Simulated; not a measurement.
# Angle-resolved view of monolayer VO2F, part 2 of 3

How far below the vacuum do the levels of monolayer VO2F lie, and where along the normal do they sit?

DFT, r2SCAN+U, plane-wave PAW, default files, scalar-relativistic (the session's first sound run).

So far, ionisation potential, upper face (eV): step 3 (relaxation) 9.35.

**4. Bands by layer (continued)**

Simulated valence spectra by photon energy, shown to 13 eV, since a deeper line would dwarf them at some energies; the 100 % can be that line's tail at the edge; this run's widths, added to any smearing of the DOS itself: Gaussian 0.15 eV, Lorentzian 0.1 eV plus 0.08 an eV of depth. The intensity by binding energy, zero at the valence-band maximum; values in % of the maximum within 13 eV:

| binding energy (eV) | 21.2 eV | 150 eV | 250 eV | 1486.7 eV | 9251.7 eV |
| --- | --- | --- | --- | --- | --- |
| -1 | 1.27 | 1.01 | 1.06 | 1.40 | 2.27 |
| 0 | 16.1 | 8.27 | 8.99 | 10.9 | 10.7 |
| 1 | 52.7 | 35.4 | 36.2 | 37.2 | 28.7 |
| 2 | 40.7 | 30.0 | 30.9 | 34.1 | 36.6 |
| 3 | 70.5 | 65.7 | 65.0 | 62.2 | 50.9 |
| 4 | 97.7 | 97.5 | 97.6 | 97.9 | 98.3 |
| 5 | 7.43 | 7.26 | 7.35 | 7.99 | 9.70 |
| 6 | 2.17 | 2.18 | 2.26 | 2.99 | 5.22 |
| 7 | 1.06 | 1.13 | 1.22 | 2.10 | 4.81 |
| 8 | 0.639 | 0.751 | 0.858 | 1.91 | 5.21 |
| 9 | 0.428 | 0.585 | 0.715 | 2.01 | 6.08 |
| 10 | 0.308 | 0.517 | 0.680 | 2.30 | 7.44 |
| 11 | 0.232 | 0.513 | 0.723 | 2.84 | 9.55 |
| 12 | - | 0.569 | 0.854 | 3.74 | 12.9 |

Maxima picked by a test of local sharpness, so broad peaks and shoulders can be missing; peaks within 0.45 eV of a curve's cut are left out. Valence peaks, by row:

| photon energy (eV) | binding energy (eV) | height (% of the maximum within 13 eV) | main shell | its share (%) |
| --- | --- | --- | --- | --- |
| 21.2 | 3.952 | 100 | F 2p | 56.94 |
| 21.2 | 1.252 | 73.34 | O 2p | 63.41 |
| 21.2 | 0.2519 | 29.49 | O 2p | 85.62 |
| 150 | 22.6 | 17.13 | F 2s | 96.45 |
| 150 | 16.85 | 10.69 | O 2s | 81.16 |
| 150 | 3.952 | 100 | F 2p | 67.73 |
| 150 | 1.252 | 50.49 | F 2p | 50.34 |
| 150 | 0.2519 | 14.84 | O 2p | 65.13 |
| 250 | 22.6 | 26.9 | F 2s | 96.9 |
| 250 | 16.9 | 18.81 | O 2s | 86.45 |
| 250 | 3.952 | 100 | F 2p | 62.53 |
| 250 | 1.252 | 51.48 | F 2p | 45.59 |
| 250 | 0.2519 | 16.14 | O 2p | 67.25 |
| 1487 | 22.6 | 114.5 | F 2s | 97.24 |
| 1487 | 16.95 | 104.3 | O 2s | 93.92 |
| 1487 | 3.952 | 100 | F 2p | 50.08 |
| 1487 | 1.302 | 52.82 | O 2p | 44.68 |
| 1487 | 0.2519 | 19.42 | O 2p | 67.93 |
| 9252 | 22.6 | 374.4 | F 2s | 96.42 |
| 9252 | 16.95 | 380.7 | O 2s | 93.5 |
| 9252 | 3.952 | 100 | F 2s | 29.68 |
| 9252 | 2.602 | 48.05 | F 2p | 35.03 |
| 9252 | 1.502 | 47.04 | O 2s | 34.71 |
| 9252 | 0.2519 | 18.14 | O 2p | 47.31 |

From the valence-band maximum. Table of planar mean, electrostatic potential by z:

| z (Å) | planar mean, electrostatic potential (eV) |
| --- | --- |
| 0 | 8.64 |
| 1 | 7.95 |
| 2 | 7.95 |
| 3 | 7.95 |
| 4 | 7.95 |
| 5 | 7.95 |
| 6 | 7.88 |
| 7 | 4.53 |
| 8 | -7.53 |
| 9 | 2.12 |
| 10 | 3.88 |
| 11 | 9.21 |
| 12 | 9.35 |
| 13 | 9.35 |
| 14 | 9.35 |
| 15 | 9.35 |
| 16 | 9.35 |
| 17 | 9.00 |

The intensity has structure finer than the step of the table below, so its rows give means over 1 eV, whole bins alone (the curve runs from -24.5 to 1.47 eV). Peaks (eV: height): F K -3.8: 100.0; F K, E along x -2.6: 117; F K, E along y -3.2: 114, -1.2: 68.6; F K, E along z -3.9: 169; O K -1.3: 100.0.

Shapes are the site's partial DOS without matrix elements, which overweights lines from ligand s bands. Intensity against emission energy less the core level's binding energy, zero at the valence-band maximum; means over each step; 7 of 9 lines; values in % of the unpolarised maximum:

| emission energy less the core level's binding energy (eV) | F K | F K, E along x | F K, E along y | F K, E along z | O K | O K, E along x | O K, E along y |
| --- | --- | --- | --- | --- | --- | --- | --- |
| -24 | 0.0886 | 0.0441 | 0.0491 | 0.173 | 0.0464 | 0.0440 | 0.0482 |
| -23 | 0.145 | 0.0500 | 0.0615 | 0.324 | 0.0596 | 0.0517 | 0.0635 |
| -22 | 0.138 | 0.0548 | 0.0648 | 0.296 | 0.0641 | 0.0569 | 0.0685 |
| -21 | 0.0966 | 0.0594 | 0.0637 | 0.167 | 0.0658 | 0.0616 | 0.0705 |
| -20 | 0.0859 | 0.0661 | 0.0686 | 0.123 | 0.0790 | 0.0714 | 0.0867 |
| -19 | 0.0902 | 0.0748 | 0.0779 | 0.118 | 0.116 | 0.0914 | 0.134 |
| -18 | 0.105 | 0.0864 | 0.0948 | 0.133 | 0.218 | 0.141 | 0.268 |
| -17 | 0.124 | 0.0998 | 0.126 | 0.146 | 0.277 | 0.180 | 0.406 |
| -16 | 0.133 | 0.114 | 0.133 | 0.152 | 0.193 | 0.150 | 0.285 |
| -15 | 0.146 | 0.132 | 0.137 | 0.169 | 0.144 | 0.140 | 0.170 |
| -14 | 0.171 | 0.158 | 0.158 | 0.199 | 0.146 | 0.157 | 0.154 |
| -13 | 0.207 | 0.191 | 0.189 | 0.242 | 0.166 | 0.186 | 0.167 |
| -12 | 0.258 | 0.237 | 0.233 | 0.303 | 0.200 | 0.230 | 0.196 |
| -11 | 0.330 | 0.302 | 0.296 | 0.392 | 0.250 | 0.293 | 0.242 |
| -10 | 0.439 | 0.397 | 0.390 | 0.531 | 0.325 | 0.388 | 0.312 |
| -9 | 0.616 | 0.549 | 0.539 | 0.760 | 0.444 | 0.543 | 0.424 |
| -8 | 0.929 | 0.809 | 0.796 | 1.18 | 0.650 | 0.819 | 0.616 |
| -7 | 1.58 | 1.32 | 1.31 | 2.11 | 1.06 | 1.40 | 0.996 |
| -6 | 3.39 | 2.64 | 2.62 | 4.91 | 2.17 | 3.07 | 1.99 |
| -5 | 14.9 | 9.61 | 9.52 | 25.7 | 9.48 | 15.7 | 8.14 |
| -4 | 82.4 | 55.2 | 59.5 | 132 | 50.3 | 79.5 | 44.6 |
| -3 | 78.4 | 103 | 91.7 | 40.7 | 58.0 | 57.7 | 63.3 |
| -2 | 41.1 | 64.2 | 41.5 | 17.6 | 69.3 | 50.1 | 67.5 |
| -1 | 26.6 | 17.7 | 48.7 | 13.3 | 81.8 | 61.7 | 68.9 |
| 0 | 4.88 | 4.88 | 7.35 | 2.40 | 33.3 | 28.5 | 51.7 |

Window up to 8.7 eV. Shell moments, by row:

| element | shell | occupied states an atom | centre of occupied part (eV) | rms width of occupied part (eV) | centre up to the window's top (eV) | rms width up to the window's top (eV) |
| --- | --- | --- | --- | --- | --- | --- |
| F | 2s | 1.898 | -22.18 | 2.847 | -21.54 | 5.036 |
| F | 2p | 5.413 | -3.102 | 1.223 | -2.425 | 2.492 |
| O | 2s | 1.786 | -16.54 | 2.865 | -15.35 | 5.766 |
| O | 2p | 4.655 | -2.178 | 1.449 | -0.697 | 3.255 |
| V | 4s | 0.3248 | -14.56 | 7.001 | -4.895 | 12.25 |
| V | 4p* | 0.298 | -8.148 | 7.828 | 1.919 | 8.437 |
| V | 3d | 3.173 | -4.688 | 4.669 | 1.681 | 5.247 |

Recipe: projected DOS times atomic cross section and asymmetry factor (unpolarised light, 45° from the beam), occupied states only, Fermi edge at 77 K, a Lorentzian width of 0.1 eV growing by 0.08 eV per eV of binding energy, and a resolution of 0.15 eV. Each atom is damped by exp[−depth/(λ cos θ)], θ = 75° from the normal, λ from the universal curve. Curves are cut 10 eV under the photon energy, above any shell that the free atom's threshold puts out of reach, or at the lower edge of the window: 11.2 eV at 21.2 eV, 24.6 eV at 150 eV, 24.6 eV at 250 eV, 24.6 eV at 1486.7 eV and 24.6 eV at 9251.7 eV. A star in tables and legends marks shells that hold the states left over by the projection (0.4 % of the filled ones), a stand-in for orbitals that the files don't project on. Matrix elements of the solid and inelastic losses aren't modelled, nor non-dipole terms, which matter above 3 keV.

How the area divides among the shells (%):

| shell | 21.2 eV | 150 eV | 250 eV | 1486.7 eV | 9251.7 eV |
| --- | --- | --- | --- | --- | --- |
| F 2s | 0.0 | 15.5 | 21.0 | 38.5 | 45.6 |
| F 2p | 43.5 | 46.5 | 36.9 | 12.7 | 2.7 |
| O 2s | 0.0 | 8.0 | 13.0 | 34.2 | 45.5 |
| O 2p | 44.0 | 15.3 | 14.7 | 7.6 | 1.8 |
| V 4s | 0.0 | 0.1 | 0.1 | 0.9 | 3.4 |
| V 3d | 12.5 | 14.5 | 14.2 | 5.9 | 0.8 |

Regions along c: top from 10.4 to 13.9 Å, middle from 8.1 to 9.3 Å, bottom from 3.5 to 7.0 Å.

States with weight above 0.08 nearest the zero at X of the zone, within the window kept, -4.3 to 5.4 eV (levels that the program groups as degenerate share a row):

| E (eV) | weight, total | weight, top | weight, middle | weight, bottom | spin |
| --- | --- | --- | --- | --- | --- |
| -2.93 | 1.00 | 0.03 | 0.17 | 0.01 | down |
| -2.93 | 1.00 | 0.03 | 0.17 | 0.01 | up |
| -1.52 | 1.00 | 0.00 | 0.59 | 0.02 | down |
| -1.52 | 1.00 | 0.00 | 0.59 | 0.02 | up |
| -1.38 | 1.00 | 0.02 | 0.40 | 0.01 | down |
| -1.38 | 1.00 | 0.02 | 0.40 | 0.01 | up |
| -1.33 | 1.00 | 0.01 | 0.25 | 0.13 | down |
| -1.33 | 1.00 | 0.01 | 0.25 | 0.13 | up |
| -0.97 | 1.00 | 0.00 | 0.18 | 0.10 | down |
| -0.97 | 1.00 | 0.00 | 0.18 | 0.10 | up |

States with weight above 0.08 nearest the zero at Γ of the zone, within the window kept, -4.3 to 5.4 eV (levels that the program groups as degenerate share a row):

| E (eV) | weight, total | weight, top | weight, middle | weight, bottom | spin |
| --- | --- | --- | --- | --- | --- |
| -2.40 | 1.00 | 0.03 | 0.10 | 0.00 | down |
| -2.40 | 1.00 | 0.03 | 0.10 | 0.00 | up |
| -2.27 | 1.00 | 0.00 | 0.41 | 0.03 | down |
| -2.27 | 1.00 | 0.00 | 0.41 | 0.03 | up |
| -1.70 | 1.00 | 0.02 | 0.48 | 0.02 | down |
| -1.70 | 1.00 | 0.02 | 0.48 | 0.02 | up |
| -1.15 | 1.00 | 0.00 | 0.65 | 0.01 | down |
| -1.15 | 1.00 | 0.00 | 0.65 | 0.01 | up |
| -0.99 | 1.00 | 0.01 | 0.28 | 0.06 | down |
| -0.99 | 1.00 | 0.01 | 0.28 | 0.06 | up |

States with weight above 0.08 nearest the zero at Y of the zone, within the window kept, -4.3 to 5.4 eV (levels that the program groups as degenerate share a row):

| E (eV) | weight, total | weight, top | weight, middle | weight, bottom | spin |
| --- | --- | --- | --- | --- | --- |
| -2.67 | 1.00 | 0.02 | 0.27 | 0.13 | down |
| -2.67 | 1.00 | 0.02 | 0.27 | 0.13 | up |
| -2.50 | 1.00 | 0.03 | 0.15 | 0.00 | down |
| -2.50 | 1.00 | 0.03 | 0.15 | 0.00 | up |
| -1.43 | 1.00 | 0.02 | 0.30 | 0.03 | down |
| -1.43 | 1.00 | 0.02 | 0.30 | 0.03 | up |
| -1.12 | 1.00 | 0.00 | 0.56 | 0.01 | down |
| -1.12 | 1.00 | 0.00 | 0.56 | 0.01 | up |
| -0.34 | 1.00 | 0.00 | 0.23 | 0.04 | down |
| -0.34 | 1.00 | 0.00 | 0.23 | 0.04 | up |

States with weight above 0.08 nearest the zero at S of the zone, within the window kept, -4.3 to 5.4 eV (levels that the program groups as degenerate share a row):

| E (eV) | weight, total | weight, top | weight, middle | weight, bottom | spin |
| --- | --- | --- | --- | --- | --- |
| -2.73 | 1.00 | 0.01 | 0.33 | 0.01 | down |
| -2.73 | 1.00 | 0.01 | 0.33 | 0.01 | up |
| -1.19 | 1.00 | 0.00 | 0.16 | 0.19 | down |
| -1.19 | 1.00 | 0.00 | 0.16 | 0.19 | up |
| -0.99 | 1.00 | 0.02 | 0.34 | 0.01 | down |
| -0.99 | 1.00 | 0.02 | 0.34 | 0.01 | up |
| -0.12 | 1.00 | 0.00 | 0.32 | 0.04 | down |
| -0.12 | 1.00 | 0.00 | 0.32 | 0.04 | up |
| 3.24 | 1.00 | 0.01 | 0.55 | 0.04 | down |
| 3.24 | 1.00 | 0.01 | 0.55 | 0.04 | up |

The largest force component on a free atom is 0.006 eV/Å, so the atoms are at rest for these settings too. The starting moments died away, so the state found is non-magnetic.

**5. Core holes**

System of this step: VO2F. The cell holds 16 atoms: 4 F, 8 O and 4 V. Its edges and angles: a = 6.251 Å, b = 8.361 Å, c = 17.453 Å, α = 90.0°, β = 90.0°, γ = 90.0°. It derives from VO2F. How the cell was made: sheets cut from a layered crystal; 1 sheet. Regions: L1, 4 atoms (4 F); L2, 8 atoms (4 V and 4 O); L3, 4 atoms (4 O). Vacuum lies along c.

Core levels are what XPS measures. Each chosen atom gets a core hole in a self-consistent pass of its own, in a cell repeated 2×2×1 to part the hole from its images.

File input.yaml:

```yaml
crystal:
  lattice:
    - [6.2512987857, 0.0, 0.0]
    - [0.0, 8.3612599039, 0.0]
    - [0.0, 0.0, 17.453189806]
  atoms:
    - { symbol: F, position: [0.25, 0.3173421165, 0.5684280645] }
    - { symbol: F, position: [0.25, 0.8173421165, 0.5684280645] }
    - { symbol: F, position: [0.75, 0.3173421165, 0.5684280645] }
    - { symbol: F, position: [0.75, 0.8173421165, 0.5684280645] }
    - { symbol: O, position: [0.25, 0.0796755032, 0.4728893893] }
    - { symbol: O, position: [0.25, 0.5796755032, 0.4728893893] }
    - { symbol: O, position: [0.75, 0.0796755032, 0.4728893893] }
    - { symbol: O, position: [0.75, 0.5796755032, 0.4728893893] }
    - { symbol: V, position: [0.25, 0.268960186, 0.4727327823], spin: 2.0 }
    - { symbol: V, position: [0.25, 0.768960186, 0.4727327823], spin: 2.0 }
    - { symbol: V, position: [0.75, 0.268960186, 0.4727327823], spin: 2.0 }
    - { symbol: V, position: [0.75, 0.768960186, 0.4727327823], spin: 2.0 }
    - { symbol: O, position: [0.0, 0.3206319232, 0.4301406449] }
    - { symbol: O, position: [0.0, 0.8206319232, 0.4301406449] }
    - { symbol: O, position: [0.5, 0.3206319232, 0.4301406449] }
    - { symbol: O, position: [0.5, 0.8206319232, 0.4301406449] }
magnetization:
  spin_polarized: true
kpoints:
  mp_grid: { grid: [4, 4, 1] }
scf:
  occupations: { method: fermi_dirac, width: 0.02 }
  n_extra_bands: 8
hamiltonian:
  xc: r2scan
  pseudopotentials: { kind: paw }
  hubbard: [{ species: V, l: d, u_eff: 1.6 }]
output:
  forces: true
  write_potential: true
  volumetric_format: []
  core_levels:
    shells: { O: "1s", F: "1s", V: "2p" }
    counted_from: conduction_bottom
efield:
  axis: 3
  dipole_correction: true
```

Started as:

```bash
$ dft run input.yaml --threads 2 --pin off --max-ram 4096MiB --backend cpu --events-out ev --progress --plain --runs-dir out
```

Wall time 24 min (2 threads of Intel Xeon 6975P-C (Granite Rapids), shared host); peak memory 3.7 GiB.

The run was cut off at the time limit after its SCF loop had closed; no result of it is taken.

The program's message: “Error: SIGTERM received: cancelled by the caller after 0 completed passes of a stage behind a converged SCF, in an analysis behind the self-consistent cycle: that cycle's result was reported, and what …”

**6. With LDA**

This step: DFT, LDA+U, plane-wave PAW, default files, scalar-relativistic.

System of this step: VO2F. The cell holds 4 atoms: 1 F, 2 O and 1 V. Cell: a = 3.126 Å, b = 4.181 Å, c = 17.453 Å, α = 90.0°, β = 90.0°, γ = 90.0°. It derives from VO2F. How the cell was made: sheets cut from a layered crystal; 1 sheet. Regions: L1, 1 atom (1 F); L2, 2 atoms (1 V and 1 O); L3, 1 atom (1 O). Vacuum lies along c.

The run is repeated with LDA on the same cell, to see how much the levels hang on the functional.

File input.yaml:

```yaml
crystal:
  lattice:
    - [3.1256493928, 0.0, 0.0]
    - [0.0, 4.180629952, 0.0]
    - [0.0, 0.0, 17.453189806]
  atoms:
    - { symbol: F, position: [0.5, 0.6346842331, 0.5684280645] }
    - { symbol: O, position: [0.5, 0.1593510064, 0.4728893893] }
    - { symbol: V, position: [0.5, 0.537920372, 0.4727327823], spin: 2.0 }
    - { symbol: O, position: [0.0, 0.6412638465, 0.4301406449] }
magnetization:
  spin_polarized: true
kpoints:
  mp_grid: { grid: [8, 6, 1] }
scf:
  occupations: { method: fermi_dirac, width: 0.02 }
  n_extra_bands: 8
hamiltonian:
  xc: lda
  pseudopotentials: { kind: paw }
  hubbard: [{ species: V, l: d, u_eff: 3.25 }]
output:
  forces: true
  write_potential: true
  volumetric_format: []
  eigenstates:
    kpoints:
      - [0.5, 0.0, 0.0]
      - [0.46428571, 0.0, 0.0]
      - [0.42857143, 0.0, 0.0]
      - [0.39285714, 0.0, 0.0]
      - [0.35714286, 0.0, 0.0]
      - [0.32142857, 0.0, 0.0]
      # [... 40 more points ...]
      - [0.5, 0.1, 0.0]
      - [0.5, 0.05, 0.0]
    e_range: [-8.0, 6.0]
    unfold:
      supercell_matrix: [[1, 0, 0], [0, 1, 0], [0, 0, 1]]
      layers:
        axis: 3
        edges: [0.200956, 0.401493, 0.464907, 0.533662, 0.597076, 0.797613]
efield:
  axis: 3
  dipole_correction: true
```

The job ended after 18 s (2 threads; peak memory 0.73 GiB; 35 s of CPU time).

This step gave:

```yaml
free_energy: -4762.5158 eV
fermi_energy: -4.581 eV
gap_on_the_k_mesh: 2.679 eV
ionisation_potential_upper_face: 9.194 eV
upper_vacuum_level_less_the_lowest_empty_level_kohn_sham_affinity: 6.516 eV
ionisation_potential_lower_face: 7.885 eV
```

(Continued in part 3 of 3.)

[Logs are printed without paths, hosts, clocks, repeated set-up lines and the standing remarks that a program may print on its own settings, such as how far it seeks lower states.]

[Hosts, paths, dates, database ids (printed as entryN), source tags and the programs' standing remarks are cut or masked in the printed files.]

[Maps of the electrostatic potential energy from the program leave out the sawtooth potential of an applied field or a dipole correction, so their vacuum need not be flat; work functions include it.]
